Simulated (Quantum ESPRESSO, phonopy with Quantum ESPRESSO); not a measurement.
# CaSe (Fm-3m): a volume series of phonon spectra, part 7 of 8

Which modes of CaSe drive its thermal expansion?

Experimental results on record:
- heat capacity C_P per formula unit 48.1 J/mol/K near room temperature (given in “High-Throughput Prediction of Finite-Temperature Properties using the Quasi-Harmonic Approximation”, 2016, arXiv:1603.06924)

Quantum ESPRESSO 7.5; DFT LDA, scalar-relativistic, plane waves, GBRV ultrasoft pseudopotentials.

So far. Step 16 (Phonons, V/V0 0.985): The time given is that of the 2 pw.x runs on displaced cells behind this step. Step 17 (Self-consistent run, V/V0 1.03): The run ends at a pressure of -1.59 GPa.

The database entry behind the starting cell differs from later determinations by our own check (0.1 to 0.3 % short, probably kX units), so it need not match the best structure at ambient conditions.

## Step 18: Zone-centre response

In a polar crystal the Born charges and ε∞ give the long-range dipole term that a finite supercell misses. They are those of this k-mesh and were not tested on a denser one; where the gap is small they converge slowly, and the LO modes with them.

ph.in reads:

```
phonons
 &inputph
    prefix='x',
    outdir='./tmp',
    fildyn='x.dyn',
    tr2_ph=1.0d-18,
    epsil=.true.,
 /
0.000000000 0.000000000 0.000000000
```

scf.in reads:

```
 &control
    calculation='scf',
    prefix='x',
    outdir='./tmp',
    pseudo_dir='./pseudo',
    tprnfor=.true.,
    tstress=.true.,
 /
 &system
    ibrav=0,
    nat=2,
    ntyp=2,
    ecutwfc=30.0,
    ecutrho=180.0,
    occupations='fixed',
    nbnd=10,
 /
 &electrons
    conv_thr=1.0d-12,
    mixing_beta=0.7,
    electron_maxstep=100,
 /
ATOMIC_SPECIES
 Ca     40.0780  Ca.upf
 Se     78.9710  Se.upf
CELL_PARAMETERS angstrom
     0.000000000    2.924453008    2.924453008
     2.924453008    0.000000000    2.924453008
     2.924453008    2.924453008    0.000000000
ATOMIC_POSITIONS crystal
 Ca     0.000000000   0.000000000   0.000000000
 Se     0.500000000   0.500000000   0.500000000
K_POINTS automatic
 8 8 8 0 0 0
```

Run with:

```bash
$ OMP_NUM_THREADS=1 mpirun -n 8 ph.x -nk 8 -in ph.in > ph.out
```

Log:

```text
[banner, memory and clock lines left out]
Program PHONON v.7.5

     ./tmp/x.save/

     IMPORTANT: XC functional enforced from input :
     Exchange-correlation= PZ
                           (   1   1   0   0   0   0   0)
     Any further DFT definition will be discarded
     Please, verify this is what you really want

     G-vector sticks info

     Reading collected, re-writing distributed wavefunctions in ./tmp/

     Number and degeneracy of irreps per q-point
       N         xq(1)         xq(2)         xq(3)   N irreps
[...]
freq (    1) =      -0.241604 [THz] =      -8.059035 [cm-1]
     freq (    2) =      -0.241604 [THz] =      -8.059035 [cm-1]
     freq (    3) =      -0.241604 [THz] =      -8.059035 [cm-1]
     freq (    4) =       5.394002 [THz] =     179.924525 [cm-1]
     freq (    5) =       5.394002 [THz] =     179.924525 [cm-1]
     freq (    6) =       5.394002 [THz] =     179.924525 [cm-1]
 **************************************************************************

     Mode symmetry, O_h (m-3m)  point group:

     freq (   1-   3) =         -8.1  [cm-1]   --> T_1u G_15  G_4- I
     freq (   4-   6) =        179.9  [cm-1]   --> T_1u G_15  G_4- I
```

The job ended after 54 s (8 MPI ranks of Arm Neoverse N1, shared host; 7.2 min of CPU time).

The Born charges sum to zero within 0.0077 e; the rest is removed before use. Acoustic frequencies in this log differ from zero by the error of the sum rule, which ph.x does not impose.

## Step 19: A displaced supercell

One atom (for the harmonic constants) or a pair of atoms (for the cubic ones) is moved by a few hundredths of an ångström; the forces on all atoms give a column of force constants. The threshold is tight because the forces are small.

System of this step: CaSe. Symmetry: Imm2, No. 44, orthorhombic system. Conventional cell: a = 8.272 Å, b = 11.698 Å, c = 8.272 Å, α = 90.00°, β = 90.00°, γ = 90.00°. Nearest to Ca lie 6 Se at 2.91 to 2.94 Å. Nearest to Ca lie 6 Se at 2.92 Å. Nearest to Se lie 6 Ca at 2.92 Å. Farther neighbours and most contacts between anions are not listed.

disp-00001.in reads:

```
 &control
    calculation='scf',
    prefix='x',
    outdir='./tmp',
    pseudo_dir='./pseudo',
    tprnfor=.true.,
    disk_io='none',
 /
 &system
    ibrav=0,
    nat=16,
    ntyp=2,
    ecutwfc=30.0,
    ecutrho=180.0,
    occupations='fixed',
    nbnd=66,
 /
 &electrons
    conv_thr=1.0d-11,
    mixing_beta=0.7,
    electron_maxstep=100,
 /
ATOMIC_SPECIES
 Ca     40.0780  Ca.upf
 Se     78.9710  Se.upf
CELL_PARAMETERS angstrom
     0.000000000    5.848906017    5.848906017
     5.848906017    0.000000000    5.848906017
     5.848906017    5.848906017    0.000000000
ATOMIC_POSITIONS crystal
 Ca     0.002417911   0.000000000   0.000000000
 Ca     0.500000000   0.000000000   0.000000000
 Ca     0.000000000   0.500000000   0.000000000
 Ca     0.500000000   0.500000000   0.000000000
 Ca     0.000000000   0.000000000   0.500000000
 Ca     0.500000000   0.000000000   0.500000000
 Ca     0.000000000   0.500000000   0.500000000
 Ca     0.500000000   0.500000000   0.500000000
 Se     0.250000000   0.250000000   0.250000000
 Se     0.750000000   0.250000000   0.250000000
 Se     0.250000000   0.750000000   0.250000000
 Se     0.750000000   0.750000000   0.250000000
 Se     0.250000000   0.250000000   0.750000000
 Se     0.750000000   0.250000000   0.750000000
 Se     0.250000000   0.750000000   0.750000000
 Se     0.750000000   0.750000000   0.750000000
K_POINTS automatic
 3 3 3 0 0 0
```

Run with:

```bash
$ OMP_NUM_THREADS=1 mpirun -n 4 pw.x -nk 4 -in disp-00001.in > disp-00001.out
```

Log:

```text
[banner, memory and clock lines left out]
Program PWSCF v.7.5

     Message from routine setup:
     using ibrav=0 with symmetry is DISCOURAGED, use correct ibrav instead

     G-vector sticks info

     bravais-lattice index     =            0
     lattice parameter (alat)  =      15.6311  a.u.
     unit-cell volume          =    2700.5394 (a.u.)^3
     number of atoms/cell      =           16
     number of atomic types    =            2
     number of electrons       =       128.00
[...]
atom    1 type  1   force =    -0.00000000   -0.00260055   -0.00260055
     atom    2 type  1   force =     0.00000000    0.00067206    0.00067206
     atom    3 type  1   force =     0.00055284   -0.00001585    0.00011865
[...]
atom   15 type  2   force =     0.00000502    0.00007884    0.00007884
     atom   16 type  2   force =    -0.00000003    0.00000550    0.00000550

     Total force =     0.004299     Total SCF correction =     0.000005
     Message from routine punch:
     Nothing written, as per user request (disk_io='none')
[key lines of the parts left out:]
!    total energy              =    -947.24393736 Ry
convergence has been achieved in  12 iterations
```

Elapsed: 1.7 min, on 4 MPI ranks; 6.9 min of CPU time.

## Step 20: Phonons, V/V0 1.03

This step: DFT LDA, scalar-relativistic, plane waves, GBRV ultrasoft pseudopotentials (phonopy with Quantum ESPRESSO 4.10.0 / 7.5).

It took 1.7 min on 8 threads; 14 min of CPU time.

Phonopy, LO-TO term from ph.x's tensors. The phonon branches at the labelled points (cm⁻¹):

```tsv
point	branch 1	branch 2	branch 3	branch 4	branch 5	branch 6
Γ	0	0	0	180	180	259
halfway	68	68	131	188	188	216
X	83	83	123	185	185	196
halfway	86	97	121	182	189	197
U	96	115	122	172	198	199
jump to K	96	115	122	172	198	199
halfway	78	101	126	152	193	242
Γ	0	0	0	180	180	259
halfway	79	79	110	170	170	257
L	121	121	154	154	156	254
halfway	111	112	139	163	180	228
W	107	107	126	174	196	196
halfway	92	104	119	181	189	197
X	83	83	123	185	185	196
```

The phonon branches as a text plot (rows in cm⁻¹):

```
    253 |**                      *******************
    243 |  **                   *                   **
    232 |    *                **                      *
    221 |     **            **                         *
    210 |                  *                            *
    199 |       ** *************                         ********
    189 |  **************       *****                  **   *****
    178 |**            ***           *******         **  ******
    167 |                 **     ****       ***     * ***
    156 |                       *              *******
    146 |       ***         ****               *    **
    135 |     **           *  **             **       ***
    124 |          ****** *     *                ***     ********
    113 |                *******            *   *   *****  **
    102 |    *          *  ***  ***            *         *****
     92 |             *****   **           * **              ***
     81 |       *******         ***         *                  **
     70 |  ** **                   **
     59 |    *                   ****    ***
     49 |                          **
     38 | ***                        *   **
     27 |                            *  *
     16 | *                             *
      5 |*                            **
         Γ           X  U|K            Γ         L        W     X
```

No mode is imaginary beyond numerical noise along the path. The highest zone-centre mode (no LO–TO term) moved by -6.2 % for a volume change of +3.0 %.

The time given is that of the 2 pw.x runs on displaced cells behind this step.

## Step 21: Ground state at this cell, V/V0 0.97

A tight ground state at this cell gives the energy of this member; its pressure is the stress at this cutoff, which can carry an offset from the finite basis.

This step: DFT LDA, scalar-relativistic, plane waves, GBRV ultrasoft pseudopotentials (Quantum ESPRESSO 7.5).

System of this step: CaSe. Symmetry: Fm-3m, No. 225, cubic system. Conventional cell: a = 5.733 Å, b = 5.733 Å, c = 5.733 Å, α = 90.00°, β = 90.00°, γ = 90.00°. Ca has 6 Se at 2.87 Å nearest. Nearest to Se lie 6 Ca at 2.87 Å. Farther neighbours and most contacts between anions are not listed.

Changes to scf.in since step 18:

```diff
@@ -26,5 +26,5 @@
 CELL_PARAMETERS angstrom
-     0.000000000    2.924453008    2.924453008
-     2.924453008    0.000000000    2.924453008
-     2.924453008    2.924453008    0.000000000
+     0.000000000    2.866527750    2.866527750
+     2.866527750    0.000000000    2.866527750
+     2.866527750    2.866527750    0.000000000
 ATOMIC_POSITIONS crystal
```

Run with:

```bash
$ OMP_NUM_THREADS=1 mpirun -n 8 pw.x -nk 8 -in scf.in > scf.out
```

Log:

```text
[banner, memory and clock lines left out]
Program PWSCF v.7.5

     Message from routine setup:
     using ibrav=0 with symmetry is DISCOURAGED, use correct ibrav instead

     G-vector sticks info

     bravais-lattice index     =            0
     lattice parameter (alat)  =       7.6607  a.u.
     unit-cell volume          =     317.9033 (a.u.)^3
     number of atoms/cell      =            2
     number of atomic types    =            2
     number of electrons       =        16.00
[...]
atom    2 type  2   force =     0.00000000   -0.00000000    0.00000000

     Total force =     0.000000     Total SCF correction =     0.000000

     Computing stress (Cartesian axis) and pressure

          total   stress  (Ry/bohr**3)                   (kbar)     P=       18.71
   0.00012722   0.00000000  -0.00000000           18.71        0.00       -0.00
   0.00000000   0.00012722  -0.00000000            0.00       18.71       -0.00
  -0.00000000  -0.00000000   0.00012722           -0.00       -0.00       18.71

     XML data file, charge density, pseudopotentials, collected wavefunctions
[key lines of the parts left out:]
!    total energy              =    -118.40547998 Ry
convergence has been achieved in  11 iterations
```

It took 3.6 s on 8 MPI ranks; 28 s of CPU time.

The run ends at a pressure of 1.87 GPa.

## Step 22: Zone-centre response

In a polar crystal the Born charges and ε∞ give the long-range dipole term that a finite supercell misses. They are those of this k-mesh and were not tested on a denser one; where the gap is small they converge slowly, and the LO modes with them.

ph.in is that of step 18.

scf.in is that of step 21.

Run with:

```bash
$ OMP_NUM_THREADS=1 mpirun -n 8 ph.x -nk 8 -in ph.in > ph.out
```

Log:

```text
[banner, memory and clock lines left out]
Program PHONON v.7.5

     ./tmp/x.save/

     IMPORTANT: XC functional enforced from input :
     Exchange-correlation= PZ
                           (   1   1   0   0   0   0   0)
     Any further DFT definition will be discarded
     Please, verify this is what you really want

     G-vector sticks info

     Reading collected, re-writing distributed wavefunctions in ./tmp/

     Number and degeneracy of irreps per q-point
       N         xq(1)         xq(2)         xq(3)   N irreps
[...]
freq (    1) =      -0.198889 [THz] =      -6.634230 [cm-1]
     freq (    2) =      -0.198889 [THz] =      -6.634230 [cm-1]
     freq (    3) =      -0.198889 [THz] =      -6.634230 [cm-1]
     freq (    4) =       6.116850 [THz] =     204.036140 [cm-1]
     freq (    5) =       6.116850 [THz] =     204.036140 [cm-1]
     freq (    6) =       6.116850 [THz] =     204.036140 [cm-1]
 **************************************************************************

     Mode symmetry, O_h (m-3m)  point group:

     freq (   1-   3) =         -6.6  [cm-1]   --> T_1u G_15  G_4- I
     freq (   4-   6) =        204.0  [cm-1]   --> T_1u G_15  G_4- I
```

Wall time 53 s (8 MPI ranks); 7 min of CPU time.

ε∞:

```
6.20 0.00 0.00
0.00 6.20 0.00
0.00 0.00 6.20
```

The Born charges sum to zero within 0.0092 e; the rest is removed before use. Acoustic frequencies in this log differ from zero by the error of the sum rule, which ph.x does not impose.

## Step 23: A displaced supercell

One atom (for the harmonic constants) or a pair of atoms (for the cubic ones) is moved by a few hundredths of an ångström; the forces on all atoms give a column of force constants. The threshold is tight because the forces are small.

System of this step: CaSe. It takes space group Imm2 (No. 44, orthorhombic). The conventional cell has a = 8.108 Å, b = 11.466 Å, c = 8.108 Å, α = 90.00°, β = 90.00°, γ = 90.00°. Nearest to Ca lie 6 Se at 2.85 to 2.88 Å. Nearest to Ca lie 6 Se at 2.87 Å. Ca has 6 Se at 2.87 Å nearest. Se has 6 Ca at 2.87 Å nearest. Farther neighbours and most contacts between anions are not listed.

Changes to disp-00001.in since step 19:

```diff
@@ -26,7 +26,7 @@
 CELL_PARAMETERS angstrom
-     0.000000000    5.848906017    5.848906017
-     5.848906017    0.000000000    5.848906017
-     5.848906017    5.848906017    0.000000000
+     0.000000000    5.733055501    5.733055501
+     5.733055501    0.000000000    5.733055501
+     5.733055501    5.733055501    0.000000000
 ATOMIC_POSITIONS crystal
- Ca     0.002417911   0.000000000   0.000000000
+ Ca     0.002466771   0.000000000   0.000000000
  Ca     0.500000000   0.000000000   0.000000000
```

Run with:

```bash
$ OMP_NUM_THREADS=1 mpirun -n 4 pw.x -nk 4 -in disp-00001.in > disp-00001.out
```

Log:

```text
[banner, memory and clock lines left out]
Program PWSCF v.7.5

     Message from routine setup:
     using ibrav=0 with symmetry is DISCOURAGED, use correct ibrav instead

     G-vector sticks info

     bravais-lattice index     =            0
     lattice parameter (alat)  =      15.3215  a.u.
     unit-cell volume          =    2543.2265 (a.u.)^3
     number of atoms/cell      =           16
     number of atomic types    =            2
     number of electrons       =       128.00
[...]
atom    1 type  1   force =     0.00000000   -0.00319975   -0.00319975
     atom    2 type  1   force =    -0.00000000    0.00072865    0.00072865
     atom    3 type  1   force =     0.00058375   -0.00001872    0.00014481
[...]
atom   15 type  2   force =     0.00000685    0.00005960    0.00005960
     atom   16 type  2   force =    -0.00000008    0.00001040    0.00001040

     Total force =     0.005260     Total SCF correction =     0.000002
     Message from routine punch:
     Nothing written, as per user request (disk_io='none')
[key lines of the parts left out:]
!    total energy              =    -947.24290150 Ry
convergence has been achieved in  12 iterations
```

It took 100 s on 4 MPI ranks.

## Step 24: Phonons, V/V0 0.97

This step: DFT LDA, scalar-relativistic, plane waves, GBRV ultrasoft pseudopotentials (phonopy with Quantum ESPRESSO 4.10.0 / 7.5).

Elapsed: 1.7 min, on 8 threads; 13 min of CPU time.

No mode is imaginary beyond numerical noise along the path. The highest zone-centre mode (no LO–TO term) moved by +6.4 % for a volume change of -3.0 %.

The time given is that of the 2 pw.x runs on displaced cells behind this step.

## Step 25: Self-consistent run, V/V0 1.05

A tight ground state at this cell gives the energy of this member; its pressure is the stress at this cutoff, which can carry an offset from the finite basis.

This step: DFT LDA, scalar-relativistic, plane waves, GBRV ultrasoft pseudopotentials (Quantum ESPRESSO 7.5).

System of this step: CaSe. It takes space group Fm-3m (No. 225, cubic). The conventional cell has a = 5.887 Å, b = 5.887 Å, c = 5.887 Å, α = 90.00°, β = 90.00°, γ = 90.00°. Nearest to Ca lie 6 Se at 2.94 Å. Nearest to Se lie 6 Ca at 2.94 Å. Farther neighbours and most contacts between anions are not listed.

Changes to scf.in since step 22:

```diff
@@ -26,5 +26,5 @@
 CELL_PARAMETERS angstrom
-     0.000000000    2.866527750    2.866527750
-     2.866527750    0.000000000    2.866527750
-     2.866527750    2.866527750    0.000000000
+     0.000000000    2.943260297    2.943260297
+     2.943260297    0.000000000    2.943260297
+     2.943260297    2.943260297    0.000000000
 ATOMIC_POSITIONS crystal
```

Run with:

```bash
$ OMP_NUM_THREADS=1 mpirun -n 8 pw.x -nk 8 -in scf.in > scf.out
```

Log:

```text
[banner, memory and clock lines left out]
Program PWSCF v.7.5

     Message from routine setup:
     using ibrav=0 with symmetry is DISCOURAGED, use correct ibrav instead

     G-vector sticks info

     bravais-lattice index     =            0
     lattice parameter (alat)  =       7.8658  a.u.
     unit-cell volume          =     344.1221 (a.u.)^3
     number of atoms/cell      =            2
     number of atomic types    =            2
     number of electrons       =        16.00
[...]
atom    2 type  2   force =     0.00000000    0.00000000   -0.00000000

     Total force =     0.000000     Total SCF correction =     0.000000

     Computing stress (Cartesian axis) and pressure

          total   stress  (Ry/bohr**3)                   (kbar)     P=      -25.29
  -0.00017189   0.00000000   0.00000000          -25.29        0.00        0.00
   0.00000000  -0.00017189   0.00000000            0.00      -25.29        0.00
   0.00000000   0.00000000  -0.00017189            0.00        0.00      -25.29

     XML data file, charge density, pseudopotentials, collected wavefunctions
[key lines of the parts left out:]
!    total energy              =    -118.40467870 Ry
convergence has been achieved in  11 iterations
```

It took 3.7 s on 8 MPI ranks; 29 s of CPU time.

The run ends at a pressure of -2.53 GPa.

## Step 26: Born charges and dielectric tensor

In a polar crystal the Born charges and ε∞ give the long-range dipole term that a finite supercell misses. They are those of this k-mesh and were not tested on a denser one; where the gap is small they converge slowly, and the LO modes with them.

ph.in is that of step 22.

scf.in is that of step 25.

Run with:

```bash
$ OMP_NUM_THREADS=1 mpirun -n 8 ph.x -nk 8 -in ph.in > ph.out
```

Log:

```text
[banner, memory and clock lines left out]
Program PHONON v.7.5

     ./tmp/x.save/

     IMPORTANT: XC functional enforced from input :
     Exchange-correlation= PZ
                           (   1   1   0   0   0   0   0)
     Any further DFT definition will be discarded
     Please, verify this is what you really want

     G-vector sticks info

     Reading collected, re-writing distributed wavefunctions in ./tmp/

     Number and degeneracy of irreps per q-point
       N         xq(1)         xq(2)         xq(3)   N irreps
[...]
freq (    1) =      -0.221708 [THz] =      -7.395375 [cm-1]
     freq (    2) =      -0.221708 [THz] =      -7.395375 [cm-1]
     freq (    3) =      -0.221708 [THz] =      -7.395375 [cm-1]
     freq (    4) =       5.163708 [THz] =     172.242747 [cm-1]
     freq (    5) =       5.163708 [THz] =     172.242747 [cm-1]
     freq (    6) =       5.163708 [THz] =     172.242747 [cm-1]
 **************************************************************************

     Mode symmetry, O_h (m-3m)  point group:

     freq (   1-   3) =         -7.4  [cm-1]   --> T_1u G_15  G_4- I
     freq (   4-   6) =        172.2  [cm-1]   --> T_1u G_15  G_4- I
```

Wall time 55 s (8 MPI ranks).

ε∞:

```
5.93 0.00 0.00
0.00 5.93 0.00
0.00 0.00 5.93
```

The Born charges sum to zero within 0.0074 e; the rest is removed before use. Acoustic frequencies in this log differ from zero by the error of the sum rule, which ph.x does not impose.

[end of part 7 of 8]

[Logs are printed without paths, hosts, clocks, repeated set-up lines and the standing remarks that a program may print on its own settings, such as how far it seeks lower states.]

[Hosts, paths, dates, database ids (printed as entryN), source tags and the programs' standing remarks are cut or masked in the printed files.]

[A step with changed settings may run another functional than the one named; its input shows which.]

[Of the runs on displaced cells, only some may be shown.]
